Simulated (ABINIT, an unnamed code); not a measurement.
# A GW chain in ABINIT: PbI2 (P-3m1), part 3 of 3

How does a plane-wave GW calculation on PbI2 (P-3m1) run from the first input to the gap?

ABINIT 10.8.3; PBE and many-body steps on it, plane waves. Known limits of the many-body steps: not at the basis limit; no spin-orbit coupling; coarse k mesh.

So far. Step 3 (Bands along the symmetry lines): The gap is 2.233 eV, as in the run before at this level. Step 4 (Empty states on the mesh, 3×3×2 mesh, 261 bands): On this mesh the gap is 2.233 eV.

## 5. Screening, 3×3×2 mesh, 239 bands, screening to 176.9 eV

The RPA dielectric matrix is built and inverted for each q.

This step: RPA screening on PBE, plane waves, norm-conserving pseudopotentials.

File run.abi:

```
acell 3*1.0 Angstrom
rprim 
  4.554999999978 0.000000000005 0.000000000000
  -2.277499999993 3.944745714217 0.000000000000
  0.000000000000 0.000000000000 6.977000000000
ntypat 2
znucl 82 53
natom 3
typat 1 2 2
xred 
  0.000000000000 0.000000000000 0.000000000000
  0.333333333333 0.666666666667 0.265000000000
  0.666666666667 0.333333333333 0.735000000000
pp_dirpath "pseudos"
pseudos "Pb.upf, I.upf"
ecut 34
ngkpt 3 3 2
nshiftk 1
shiftk 0 0 0
kptopt 1
chksymbreak 0
istwfk *1
occopt 1
irdwfk 1
optdriver 3
nband 239
ecuteps 6.5
inclvkb 2
awtr 1
symchi 1
indata_prefix "in"
outdata_prefix "out"
tmpdata_prefix "tmp"
```

On the command line:

```console
OMP_NUM_THREADS=1 mpirun -n 4 abinit run.abi > log
```

Numbers of over 12 decimals in the logs are rounded to 6 here.

The program printed:

```text
.Version 10.8.3 of ABINIT. v10.8.2 released Aug 2026.

 Symmetries : space group P-3 m 1 (#164); Bravais hP (primitive hexag.)
[... echo of the input left out ...]
== DATASET  1 ==================================================================
-   mpi_nproc: 4, omp_nthreads: 1 (-1 if OMP is not activated)

--- !DatasetInfo
iteration_state: {dtset: 1, }
dimensions: {natom: 3, nkpt: 6, mband: 239, nsppol: 1, nspinor: 1, nspden: 1, mpw: 8051, }
cutoff_energies: {ecut:  34.0, pawecutdg:  -1.0, }
electrons: {nelect:   7.20000000E+01, charge:   0.00000000E+00, occopt:   1.00000000E+00, tsmear:   1.00000000E-02, }

 SCREENING: Calculation of the susceptibility and dielectric matrices

 Based on a program developped by R.W. Godby, V. Olevano, G. Onida, and L. Reining.
 Incorporated in ABINIT by V. Olevano, G.-M. Rignanese, and M. Torrent.
.Using double precision arithmetic ; gwpc =  8

[... cell and pseudopotentials left out ...]
--------------------------------------------------------------------------------

 ==== K-mesh for the wavefunctions ====
 Number of points in the irreducible wedge :     6
[... list of points left out ...]
 Together with 12 symmetry operations and time-reversal symmetry
 yields    18 points in the full Brillouin Zone.

 ==== Q-mesh for the screening function ====
 Number of points in the irreducible wedge :     6
[... list of points left out ...]
 Together with 12 symmetry operations and time-reversal symmetry
 yields    18 points in the full Brillouin Zone.

 setmesh: FFT mesh size selected  =    30x   30x   50
          total number of points  =        45000

 vcoul_init : cutoff-mode = AUXILIARY_FUNCTION
 q-points for optical limit:   1
     1)      0.000010    0.000020    0.000030

- screening: taking advantage of time-reversal symmetry
- Maximum band index for partially occupied states nbvw = 36
- Remaining bands to be divided among processors   nbcw = 203
- Number of bands treated by each node ~50

 Number of electrons calculated from density =   72.0000; Expected =   72.0000
 average of density, n =  0.085106
 r_s =    1.4103
 omega_plasma =   28.1407 [eV]

 calculating chi0 at frequencies [eV] :
  1    0.000000E+00    0.000000E+00
  2    0.000000E+00    2.814074E+01

--------------------------------------------------------------------------------
  q-point number  1        q = ( 0.000000, 0.000000, 0.000000) [r.l.u.]
--------------------------------------------------------------------------------
[... chi0 elements left out ...]
 For q-point:  0.000010 0.000020 0.000030
  dielectric constant =   6.0816
  dielectric constant without local fields =   7.5518

  Average fulfillment of the sum rule on Im[epsilon] for q-point    1 :     69.25  [%]
[... wings left out ...]
  q-point number  2        q = ( 0.333333, 0.000000, 0.000000) [r.l.u.]
--------------------------------------------------------------------------------
[... chi0 elements left out ...]
  Average fulfillment of the sum rule on Im[epsilon] for q-point    2 :     73.49  [%]

 [... 4 further q-points ...]
```

Numbers from this step:

| Quantity | Value |
| --- | --- |
| ε∞ with local fields, on this mesh, along the program's q direction | 6.082 |
| the same without local fields | 7.552 |
| plasma frequency | 28.14 eV |
| plane waves in the screening matrix | 651 |

Local fields lower ε∞ by 19 %. On a Γ-centred mesh this coarse the value itself is usually too large, while a short band sum pulls it down.

## 6. Self-energy, 3×3×2 mesh, 239 bands, screening to 176.9 eV

The self-energy is evaluated for the states that the input lists, and the levels follow from it, in one-shot runs by the linearised quasiparticle equation.

This step: G0W0 on PBE, plane waves, norm-conserving pseudopotentials.

Edit run.abi of step 5 so:

```diff
@@ -24,8 +24,17 @@
 irdwfk 1
-optdriver 3
+optdriver 4
 nband 239
+gwcalctyp 0
+ecutsigx 34
+symsigma 1
+nkptgw 2
+kptgw 
+  0.0000000000 0.0000000000 0.5000000000
+  0.0000000000 0.0000000000 0.0000000000
+bdgw 
+  34 39
+  34 39
 ecuteps 6.5
-inclvkb 2
-awtr 1
-symchi 1
+irdscr 1
+ppmodel 1
 indata_prefix "in"
```

The program printed:

```text
.Version 10.8.3 of ABINIT. v10.8.2 released Aug 2026.

 Symmetries : space group P-3 m 1 (#164); Bravais hP (primitive hexag.)
[... echo of the input left out ...]
== DATASET  1 ==================================================================
-   mpi_nproc: 4, omp_nthreads: 1 (-1 if OMP is not activated)

--- !DatasetInfo
iteration_state: {dtset: 1, }
dimensions: {natom: 3, nkpt: 6, mband: 239, nsppol: 1, nspinor: 1, nspden: 1, mpw: 8051, }
cutoff_energies: {ecut:  34.0, pawecutdg:  -1.0, }
electrons: {nelect:   7.20000000E+01, charge:   0.00000000E+00, occopt:   1.00000000E+00, tsmear:   1.00000000E-02, }

 SIGMA: Calculation of the GW corrections

 Based on a program developped by R.W. Godby, V. Olevano, G. Onida, and L. Reining.
 Incorporated in ABINIT by V. Olevano, G.-M. Rignanese, and M. Torrent.
.Using double precision arithmetic ; gwpc =  8

[... cell and pseudopotentials left out ...]
--------------------------------------------------------------------------------

 ==== K-mesh for the wavefunctions ====
 Number of points in the irreducible wedge :     6
[... list of points left out ...]
 Together with 12 symmetry operations and time-reversal symmetry
 yields    18 points in the full Brillouin Zone.

 ==== Q-mesh for screening function ====
 Number of points in the irreducible wedge :     6
[... list of points left out ...]
 Together with 12 symmetry operations and time-reversal symmetry
 yields    18 points in the full Brillouin Zone.

 vcoul_init : cutoff-mode = AUXILIARY_FUNCTION
 q-points for optical limit:   1
     1)      0.000010    0.000020    0.000030
 setmesh: FFT mesh size selected  =    40x   40x   72
          total number of points  =       115200

 Number of electrons calculated from density =   72.0000; Expected =   72.0000
 average of density, n =  0.085106
 r_s =    1.4103
 omega_plasma =   28.1407 [eV]

 === KS Band Gaps ===
  >>>> For spin  1
   Minimum direct gap =   2.2328 [eV], located at k-point      :   0.0000  0.0000  0.5000
   Fundamental gap    =   2.2328 [eV], Top of valence bands at :   0.0000  0.0000  0.5000
                                       Bottom of conduction at :   0.0000  0.0000  0.5000
 SIGMA fundamental parameters:
 PLASMON POLE MODEL  1
 number of plane-waves for SigmaX                 8051
 number of plane-waves for SigmaC and W            651
 number of plane-waves for wavefunctions          8051
 number of bands                                   239
 number of independent spin polarizations            1
 number of spinorial components                      1
 number of k-points in IBZ                           6
 number of q-points in IBZ                           6
 number of symmetry operations                      12
 number of k-points in BZ                           18
 number of q-points in BZ                           18
 number of frequencies for dSigma/dE                 9
 frequency step for dSigma/dE [eV]                0.25
 number of omega for Sigma on real axis              0
 max omega for Sigma on real axis  [eV]           0.00
 zcut for avoiding poles [eV]                     0.10

 EPSILON^-1 parameters (SCR file):
 dimension of the eps^-1 matrix on file            651
 dimension of the eps^-1 matrix used               651
 number of plane-waves for wavefunctions          8051
 number of bands                                   239
 number of q-points in IBZ                           6
 number of frequencies                               2
 number of real frequencies                          1
 number of imag frequencies                          1

 matrix elements of self-energy operator (all in [eV])

 Perturbative Calculation

--- !SelfEnergy_ee
iteration_state: {dtset: 1, }
kpoint     : [   0.000,    0.000,    0.500, ]
spin       : 1
KS_gap     :    2.233
QP_gap     :    3.073
Delta_QP_KS:    0.840
data: !SigmaeeData |
     Band     E0 <VxcDFT>   SigX SigC(E0)      Z dSigC/dE  Sig(E)    E-E0       E
       34   3.210 -13.620 -16.287   1.771   0.797  -0.254 -14.335  -0.714   2.496
       35   3.210 -13.620 -16.287   1.771   0.797  -0.254 -14.335  -0.714   2.496
       36   3.967 -13.940 -15.801   1.191   0.804  -0.244 -14.478  -0.538   3.429
       37   6.200  -9.975  -6.274  -3.334   0.824  -0.213  -9.673   0.302   6.503
       38   7.162 -10.947  -7.105  -3.316   0.818  -0.222 -10.517   0.430   7.592
       39   7.162 -10.947  -7.105  -3.316   0.818  -0.222 -10.517   0.430   7.592

--- !SelfEnergy_ee
iteration_state: {dtset: 1, }
kpoint     : [   0.000,    0.000,    0.000, ]
spin       : 1
KS_gap     :    3.191
QP_gap     :    4.170
Delta_QP_KS:    0.979
data: !SigmaeeData |
     Band     E0 <VxcDFT>   SigX SigC(E0)      Z dSigC/dE  Sig(E)    E-E0       E
       34   3.034 -13.447 -16.195   1.820   0.796  -0.256 -14.186  -0.739   2.295
       35   3.034 -13.447 -16.195   1.820   0.796  -0.256 -14.186  -0.739   2.295
       36   3.254 -13.538 -16.049   1.689   0.797  -0.255 -14.193  -0.655   2.600
       37   6.446 -10.164  -6.464  -3.306   0.822  -0.217  -9.840   0.324   6.770
       38   7.345 -11.219  -7.298  -3.360   0.817  -0.225 -10.761   0.457   7.803
       39   7.345 -11.219  -7.298  -3.360   0.817  -0.225 -10.761   0.457   7.803

== END DATASET(S) ==============================================================
================================================================================

 -outvars: echo values of variables after computation  --------
           etotal      0.0000000000E+00
            nband         239
             nkpt           6
          spgroup         164
 [... the other variables as echoed above ...]

 Calculation completed.
```

Hardware: 4 MPI ranks.

Numbers from this step:

```
G0W0 gap on the points computed              : 3.074 eV
starting gap on the mesh                     : 2.233 eV
k of the valence top                         : 0, 0, 0.5
k of the conduction bottom                   : 0, 0, 0.5
Z at the valence top                         : 0.804
Z at the conduction bottom                   : 0.824
least direct G0W0 gap on the computed points : 3.074 eV
```

The gap on the mesh goes from 2.23 eV to 3.07 eV, a correction of +0.84 eV.

Limits: finite bands, cutoff and mesh; no spin-orbit coupling; coarse k mesh. v1 is the top filled band, c1 the lowest empty one. The levels before and after the correction (eV, zero at the valence-band top of each column):

|  | conduction bottom | valence top |
| --- | --- | --- |
| Kohn-Sham | 2.23 | 0.00 |
| G0W0 | 3.07 | 0.00 |

|  | level | energy (eV) |
| --- | --- | --- |
| Kohn-Sham | (0 0 0.5) v3-v2 | -0.757 |
| Kohn-Sham | (0 0 0.5) v1 | 0.000 |
| Kohn-Sham | (0 0 0.5) c1 | 2.233 |
| Kohn-Sham | (0 0 0.5) c2-c3 | 3.194 |
| G0W0 | (0 0 0.5) v3-v2 | -0.933 |
| G0W0 | (0 0 0.5) v1 | 0.000 |
| G0W0 | (0 0 0.5) c1 | 3.074 |
| G0W0 | (0 0 0.5) c2-c3 | 4.163 |

## 8. Outcome

```
PBE gap              : 2.23 eV, direct
G0W0 gap on the mesh : 3.07 eV
GW settings          : 3×3×2 mesh, 239 bands, screening to 176.9 eV, Godby-Needs plasmon pole
known limits         : not at the basis limit; no spin-orbit coupling; coarse k mesh
```

In words: G0W0 moves the gap on the mesh from 2.23 eV to 3.07 eV (+0.84 eV), with Z of 0.80 and 0.82 at the edges. Local fields lower the RPA ε∞ on this mesh from 7.55 to 6.08; a Γ-centred mesh this coarse tends to raise both, most where the direct gap is narrow, while a short band sum lowers them. Only 2 of the mesh's irreducible points were corrected, so a valley elsewhere could overtake. The dearest step here is «empty states on the mesh». Bands and cutoff are finite, so the gap is not at the basis limit. The miss can reach some tenths of an eV and take either sign; the mesh is an error of its own. In the G0W0 run levels were corrected at 2 k points alone, so a gap called «on the mesh» is the least over those, and an edge elsewhere would be missed. The 3×3×2 mesh is coarse for this cell, which bears on the long-range parts of exchange and screening. Where an edge is built on 6p states of lead, bismuth or thallium, scalar-relativistic gaps usually stand too wide, by a few tenths to over one eV. The many-body steps are scalar-relativistic: spin-orbit coupling is not in them.

[Paths, hosts, dates, memory and timing lines, banners, echoed tables and standing remarks are left out of the program output.]

[Logs are printed without paths, hosts, clocks, repeated set-up lines and the standing remarks that a program may print on its own settings, such as how far it seeks lower states.]

[Runs of the session that timed out or met a known fault of the program may be left out.]

[Hosts, paths, dates, database ids (printed as entryN), source tags and the programs' standing remarks are cut or masked in the printed files.]

[G0W0 gaps are taken among the corrected bands and points alone; a level outside them can change the order at an edge.]

[Where the unnamed code stands beside ABINIT at settings called matched, ABINIT's density can come from a denser mesh and the files from another edition; pairs whose starting gaps differed by over 0.03 eV were left out, so agreement reads better than it is.]
